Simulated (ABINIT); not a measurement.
# WN2 (P-6m2): G0W0 in ABINIT against the exchange cutoff

Wanted: the cheapest exchange cutoff that holds the gap of WN2 (P-6m2).

Program: ABINIT 10.8.3. Level of theory: LDA and many-body steps on it, plane waves. Results are calculated unless marked as measured.

## Step 1: The structure

Symmetry: P-6m2, No. 187, hexagonal system. The conventional cell has a = 2.916 Å, b = 2.916 Å, c = 3.901 Å, α = 90.00°, β = 90.00°, γ = 120.00°. Nearest to W lie 6 N at 2.09 Å. Nearest to N lie 1 N at 1.42 Å and 3 W at 2.09 Å. Farther neighbours and most contacts between anions are not listed.

The cell and positions are those that the Materials Project relaxed with its own functionals (PBE, PBE+U or r2SCAN), kept fixed. Spin-orbit coupling is left out unless a step names it.

## Step 2: Screening, 3×3×4 mesh, 23 bands, screening to 106.1 eV

This step: ABINIT 10.8.3; RPA screening on LDA, plane waves, norm-conserving pseudopotentials.

The RPA dielectric matrix is built and inverted for each q.

Input file run.abi:

```
acell 3*1.0 Angstrom
rprim 
  2.916411721865 -0.000000000017 0.000000000000
  -1.458205860918 2.525686639039 0.000000000000
  0.000000000000 0.000000000000 3.901108730000
ntypat 2
znucl 74 7
natom 3
typat 1 2 2
xred 
  0.666666666667 0.333333333333 0.500000000000
  0.000000000000 -0.000000000000 0.818249040000
  0.000000000000 -0.000000000000 0.181750960000
pp_dirpath "pseudos"
pseudos "W.upf, N.upf"
ecut 36
ngkpt 3 3 4
nshiftk 1
shiftk 0 0 0
kptopt 1
chksymbreak 0
istwfk *1
occopt 1
irdwfk 1
optdriver 3
nband 23
ecuteps 3.9
inclvkb 2
awtr 1
symchi 1
indata_prefix "in"
outdata_prefix "out"
tmpdata_prefix "tmp"
```

The run is started by

```
$ OMP_NUM_THREADS=1 mpirun -n 4 abinit run.abi > log
```

Log:

```text
.Version 10.8.3 of ABINIT. v10.8.2 released Aug 2026.

 Symmetries : space group P-6 m 2 (#187); Bravais hP (primitive hexag.)
[... echo of the input left out ...]
== DATASET  1 ==================================================================
-   mpi_nproc: 4, omp_nthreads: 1 (-1 if OMP is not activated)

--- !DatasetInfo
iteration_state: {dtset: 1, }
dimensions: {natom: 3, nkpt: 9, mband: 23, nsppol: 1, nspinor: 1, nspden: 1, mpw: 2041, }
cutoff_energies: {ecut:  36.0, pawecutdg:  -1.0, }
electrons: {nelect:   2.40000000E+01, charge:   0.00000000E+00, occopt:   1.00000000E+00, tsmear:   1.00000000E-02, }

 SCREENING: Calculation of the susceptibility and dielectric matrices

 Based on a program developped by R.W. Godby, V. Olevano, G. Onida, and L. Reining.
 Incorporated in ABINIT by V. Olevano, G.-M. Rignanese, and M. Torrent.
.Using double precision arithmetic ; gwpc =  8

[... cell and pseudopotentials left out ...]
--------------------------------------------------------------------------------

 ==== K-mesh for the wavefunctions ====
 Number of points in the irreducible wedge :     9
[... list of points left out ...]
 Together with 12 symmetry operations and time-reversal symmetry
 yields    36 points in the full Brillouin Zone.

 ==== Q-mesh for the screening function ====
 Number of points in the irreducible wedge :     9
[... list of points left out ...]
 Together with 12 symmetry operations and time-reversal symmetry
 yields    36 points in the full Brillouin Zone.

 setmesh: FFT mesh size selected  =    18x   18x   27
          total number of points  =         8748

 vcoul_init : cutoff-mode = AUXILIARY_FUNCTION
 q-points for optical limit:   1
     1)      0.000010    0.000020    0.000030

- screening: taking advantage of time-reversal symmetry
- Maximum band index for partially occupied states nbvw = 12
- Remaining bands to be divided among processors   nbcw = 11
- Number of bands treated by each node ~2

 Number of electrons calculated from density =   24.0000; Expected =   24.0000
 average of density, n =  0.123765
 r_s =    1.2448
 omega_plasma =   33.9355 [eV]

 calculating chi0 at frequencies [eV] :
  1    0.000000E+00    0.000000E+00
  2    0.000000E+00    3.393554E+01

--------------------------------------------------------------------------------
  q-point number  1        q = ( 0.000000, 0.000000, 0.000000) [r.l.u.]
--------------------------------------------------------------------------------
[... chi0 elements left out ...]
 For q-point:  0.000010 0.000020 0.000030
  dielectric constant =  17.0825
  dielectric constant without local fields =  18.4097

  Average fulfillment of the sum rule on Im[epsilon] for q-point    1 :     25.88  [%]
[... wings left out ...]
  q-point number  2        q = ( 0.333333, 0.000000, 0.000000) [r.l.u.]
--------------------------------------------------------------------------------
[... chi0 elements left out ...]
  Average fulfillment of the sum rule on Im[epsilon] for q-point    2 :     43.52  [%]

 [... 7 further q-points ...]
```

It took 3.6 s on 4 MPI ranks of Arm Neoverse V1, shared host; peak memory 0.37 GiB; 14 s of CPU time.

Numbers from this step:

| Property | Result |
| --- | --- |
| ε∞ with local fields, on this mesh, along the program's q direction | 17.08 |
| the same without local fields | 18.41 |
| plasma frequency | 33.94 eV |
| plane waves in the screening matrix | 73 |

Local fields lower ε∞ by 7 %. On a Γ-centred mesh this coarse the value itself is usually too large, while a short band sum pulls it down.

## Step 3: 3.6 Ha

This step: G0W0 on LDA, plane waves, norm-conserving pseudopotentials.

run.abi: that of step 2 with these lines changed.

```diff
@@ -24,8 +24,19 @@
 irdwfk 1
-optdriver 3
+optdriver 4
 nband 23
+gwcalctyp 0
+ecutsigx 3.6
+symsigma 1
+nkptgw 3
+kptgw 
+  0.3333333333 0.3333333333 0.5000000000
+  0.3333333333 0.3333333333 0.0000000000
+  0.0000000000 0.0000000000 0.0000000000
+bdgw 
+  11 14
+  11 14
+  10 14
 ecuteps 3.9
-inclvkb 2
-awtr 1
-symchi 1
+irdscr 1
+ppmodel 1
 indata_prefix "in"
```

Log:

```text
.Version 10.8.3 of ABINIT. v10.8.2 released Aug 2026.

 Symmetries : space group P-6 m 2 (#187); Bravais hP (primitive hexag.)
[... echo of the input left out ...]
== DATASET  1 ==================================================================
-   mpi_nproc: 4, omp_nthreads: 1 (-1 if OMP is not activated)

--- !DatasetInfo
iteration_state: {dtset: 1, }
dimensions: {natom: 3, nkpt: 9, mband: 23, nsppol: 1, nspinor: 1, nspden: 1, mpw: 2041, }
cutoff_energies: {ecut:  36.0, pawecutdg:  -1.0, }
electrons: {nelect:   2.40000000E+01, charge:   0.00000000E+00, occopt:   1.00000000E+00, tsmear:   1.00000000E-02, }

 SIGMA: Calculation of the GW corrections

 Based on a program developped by R.W. Godby, V. Olevano, G. Onida, and L. Reining.
 Incorporated in ABINIT by V. Olevano, G.-M. Rignanese, and M. Torrent.
.Using double precision arithmetic ; gwpc =  8

[... cell and pseudopotentials left out ...]
--------------------------------------------------------------------------------

 ==== K-mesh for the wavefunctions ====
 Number of points in the irreducible wedge :     9
[... list of points left out ...]
 Together with 12 symmetry operations and time-reversal symmetry
 yields    36 points in the full Brillouin Zone.

 ==== Q-mesh for screening function ====
 Number of points in the irreducible wedge :     9
[... list of points left out ...]
 Together with 12 symmetry operations and time-reversal symmetry
 yields    36 points in the full Brillouin Zone.

 vcoul_init : cutoff-mode = AUXILIARY_FUNCTION
 q-points for optical limit:   1
     1)      0.000010    0.000020    0.000030
 setmesh: FFT mesh size selected  =    18x   18x   27
          total number of points  =         8748

 Number of electrons calculated from density =   24.0000; Expected =   24.0000
 average of density, n =  0.123765
 r_s =    1.2448
 omega_plasma =   33.9355 [eV]

 === KS Band Gaps ===
  >>>> For spin  1
   Minimum direct gap =   1.6519 [eV], located at k-point      :   0.3333  0.3333  0.5000
   Fundamental gap    =   1.2604 [eV], Top of valence bands at :   0.3333  0.3333  0.5000
                                       Bottom of conduction at :   0.3333  0.3333  0.0000
 SIGMA fundamental parameters:
 PLASMON POLE MODEL  1
 number of plane-waves for SigmaX                   61
 number of plane-waves for SigmaC and W             61
 number of plane-waves for wavefunctions          2041
 number of bands                                    23
 number of independent spin polarizations            1
 number of spinorial components                      1
 number of k-points in IBZ                           9
 number of q-points in IBZ                           9
 number of symmetry operations                      12
 number of k-points in BZ                           36
 number of q-points in BZ                           36
 number of frequencies for dSigma/dE                 9
 frequency step for dSigma/dE [eV]                0.25
 number of omega for Sigma on real axis              0
 max omega for Sigma on real axis  [eV]           0.00
 zcut for avoiding poles [eV]                     0.10

 EPSILON^-1 parameters (SCR file):
 dimension of the eps^-1 matrix on file             73
 dimension of the eps^-1 matrix used                61
 number of plane-waves for wavefunctions          2041
 number of bands                                    23
 number of q-points in IBZ                           9
 number of frequencies                               2
 number of real frequencies                          1
 number of imag frequencies                          1

 matrix elements of self-energy operator (all in [eV])

 Perturbative Calculation

--- !SelfEnergy_ee
iteration_state: {dtset: 1, }
kpoint     : [   0.333,    0.333,    0.500, ]
spin       : 1
KS_gap     :    1.652
QP_gap     :    2.178
Delta_QP_KS:    0.527
data: !SigmaeeData |
     Band     E0 <VxcDFT>   SigX SigC(E0)      Z dSigC/dE  Sig(E)    E-E0       E
       11  10.580 -15.275 -16.595   3.648   0.808  -0.237 -13.394   1.880  12.460
       12  14.224 -17.990 -16.733   2.520   0.809  -0.236 -14.934   3.056  17.279
       13  15.875 -17.786 -10.103  -3.288   0.815  -0.227 -14.203   3.582  19.458
       14  16.050 -17.592 -10.170  -2.620   0.818  -0.223 -13.665   3.928  19.978

--- !SelfEnergy_ee
iteration_state: {dtset: 1, }
kpoint     : [   0.333,    0.333,    0.000, ]
spin       : 1
KS_gap     :    2.046
QP_gap     :    3.203
Delta_QP_KS:    1.158
data: !SigmaeeData |
     Band     E0 <VxcDFT>   SigX SigC(E0)      Z dSigC/dE  Sig(E)    E-E0       E
       11  12.821 -16.371 -15.542   2.442   0.816  -0.225 -13.701   2.669  15.491
       12  13.438 -17.775 -18.621   4.031   0.801  -0.248 -15.223   2.551  15.989
[...]
--- !SelfEnergy_ee
iteration_state: {dtset: 1, }
kpoint     : [   0.000,    0.000,    0.000, ]
spin       : 1
KS_gap     :    2.511
QP_gap     :    3.241
Delta_QP_KS:    0.729
data: !SigmaeeData |
     Band     E0 <VxcDFT>   SigX SigC(E0)      Z dSigC/dE  Sig(E)    E-E0       E
[...]
12  13.045 -16.557 -15.354   2.404   0.818  -0.222 -13.606   2.951  15.996
       13  15.556 -17.597 -10.635  -2.449   0.816  -0.226 -13.916   3.680  19.237
       14  15.556 -17.597 -10.635  -2.449   0.816  -0.226 -13.916   3.680  19.237

== END DATASET(S) ==============================================================
================================================================================

 -outvars: echo values of variables after computation  --------
           etotal      0.0000000000E+00
            nband          23
             nkpt           9
          spgroup         187
 [... the other variables as echoed above ...]

 Calculation completed.
```

Elapsed: 2.7 s, on 4 MPI ranks; peak memory 0.09 GiB; 10 s of CPU time.

Numbers from this step:

```
G0W0 gap on the points computed              : 1.914 eV
starting gap on the mesh                     : 1.260 eV
k of the valence top                         : 0.3333, 0.3333, 0.5
k of the conduction bottom                   : 0.3333, 0.3333, 0
Z at the valence top                         : 0.809
Z at the conduction bottom                   : 0.819
least direct G0W0 gap on the computed points : 2.179 eV
```

## Step 4: 7.2 Ha

run.abi: that of step 3 with these lines changed.

```diff
@@ -27,3 +27,3 @@
 gwcalctyp 0
-ecutsigx 3.6
+ecutsigx 7.2
 symsigma 1
```

Log:

```text
.Version 10.8.3 of ABINIT. v10.8.2 released Aug 2026.

 Symmetries : space group P-6 m 2 (#187); Bravais hP (primitive hexag.)
[... echo of the input left out ...]
== DATASET  1 ==================================================================
-   mpi_nproc: 4, omp_nthreads: 1 (-1 if OMP is not activated)

--- !DatasetInfo
iteration_state: {dtset: 1, }
dimensions: {natom: 3, nkpt: 9, mband: 23, nsppol: 1, nspinor: 1, nspden: 1, mpw: 2041, }
cutoff_energies: {ecut:  36.0, pawecutdg:  -1.0, }
electrons: {nelect:   2.40000000E+01, charge:   0.00000000E+00, occopt:   1.00000000E+00, tsmear:   1.00000000E-02, }

 SIGMA: Calculation of the GW corrections

 Based on a program developped by R.W. Godby, V. Olevano, G. Onida, and L. Reining.
 Incorporated in ABINIT by V. Olevano, G.-M. Rignanese, and M. Torrent.
.Using double precision arithmetic ; gwpc =  8

[... cell and pseudopotentials left out ...]
--------------------------------------------------------------------------------

 ==== K-mesh for the wavefunctions ====
 Number of points in the irreducible wedge :     9
[... list of points left out ...]
 Together with 12 symmetry operations and time-reversal symmetry
 yields    36 points in the full Brillouin Zone.

 ==== Q-mesh for screening function ====
 Number of points in the irreducible wedge :     9
[... list of points left out ...]
 Together with 12 symmetry operations and time-reversal symmetry
 yields    36 points in the full Brillouin Zone.

 vcoul_init : cutoff-mode = AUXILIARY_FUNCTION
 q-points for optical limit:   1
     1)      0.000010    0.000020    0.000030
 setmesh: FFT mesh size selected  =    20x   20x   30
          total number of points  =        12000

 Number of electrons calculated from density =   24.0000; Expected =   24.0000
[...]
number of plane-waves for wavefunctions          2041
 number of bands                                    23
 number of q-points in IBZ                           9
 number of frequencies                               2
 number of real frequencies                          1
 number of imag frequencies                          1

 matrix elements of self-energy operator (all in [eV])

 Perturbative Calculation

--- !SelfEnergy_ee
iteration_state: {dtset: 1, }
kpoint     : [   0.333,    0.333,    0.500, ]
spin       : 1
KS_gap     :    1.652
QP_gap     :    1.995
Delta_QP_KS:    0.343
data: !SigmaeeData |
     Band     E0 <VxcDFT>   SigX SigC(E0)      Z dSigC/dE  Sig(E)    E-E0       E
       11  10.580 -15.275 -17.600   3.661   0.807  -0.239 -14.196   1.079  11.659
       12  14.224 -17.990 -18.245   2.523   0.808  -0.238 -16.157   1.833  16.056
       13  15.875 -17.786 -11.839  -3.273   0.814  -0.229 -15.610   2.176  18.051
[...]
--- !SelfEnergy_ee
iteration_state: {dtset: 1, }
kpoint     : [   0.333,    0.333,    0.000, ]
spin       : 1
KS_gap     :    2.046
QP_gap     :    2.891
Delta_QP_KS:    0.845
data: !SigmaeeData |
     Band     E0 <VxcDFT>   SigX SigC(E0)      Z dSigC/dE  Sig(E)    E-E0       E
[...]
--- !SelfEnergy_ee
iteration_state: {dtset: 1, }
kpoint     : [   0.000,    0.000,    0.000, ]
spin       : 1
KS_gap     :    2.511
QP_gap     :    3.205
Delta_QP_KS:    0.694
data: !SigmaeeData |
     Band     E0 <VxcDFT>   SigX SigC(E0)      Z dSigC/dE  Sig(E)    E-E0       E
[...]
13  15.556 -17.597 -12.182  -2.436   0.814  -0.228 -15.170   2.426  17.983
       14  15.556 -17.597 -12.182  -2.436   0.814  -0.228 -15.170   2.426  17.983

== END DATASET(S) ==============================================================
================================================================================

 -outvars: echo values of variables after computation  --------
           etotal      0.0000000000E+00
            nband          23
             nkpt           9
          spgroup         187
 [... the other variables as echoed above ...]

 Calculation completed.
```

The job ended after 2.8 s (4 MPI ranks; peak memory 0.09 GiB).

Numbers from this step:

| Item | Value |
| --- | --- |
| G0W0 gap on the points computed | 1.783 eV |
| starting gap on the mesh | 1.260 eV |
| k of the valence top | 0.3333, 0.3333, 0.5 |
| k of the conduction bottom | 0.3333, 0.3333, 0 |
| Z at the valence top | 0.808 |
| Z at the conduction bottom | 0.818 |
| least direct G0W0 gap on the computed points | 1.995 eV |

(Part 1 of 2 ends here.)

[Paths, hosts, dates, memory and timing lines, banners, echoed tables and standing remarks are left out of the program output.]

[Logs are printed without paths, hosts, clocks, repeated set-up lines and the standing remarks that a program may print on its own settings, such as how far it seeks lower states.]

[Runs of the session that timed out or met a known fault of the program may be left out.]

[Hosts, paths, dates, database ids (printed as entryN), source tags and the programs' standing remarks are cut or masked in the printed files.]

[G0W0 gaps are taken among the corrected bands and points alone; a level outside them can change the order at an edge.]

[Where the unnamed code stands beside ABINIT at settings called matched, ABINIT's density can come from a denser mesh and the files from another edition; pairs whose starting gaps differed by over 0.03 eV were left out, so agreement reads better than it is.]
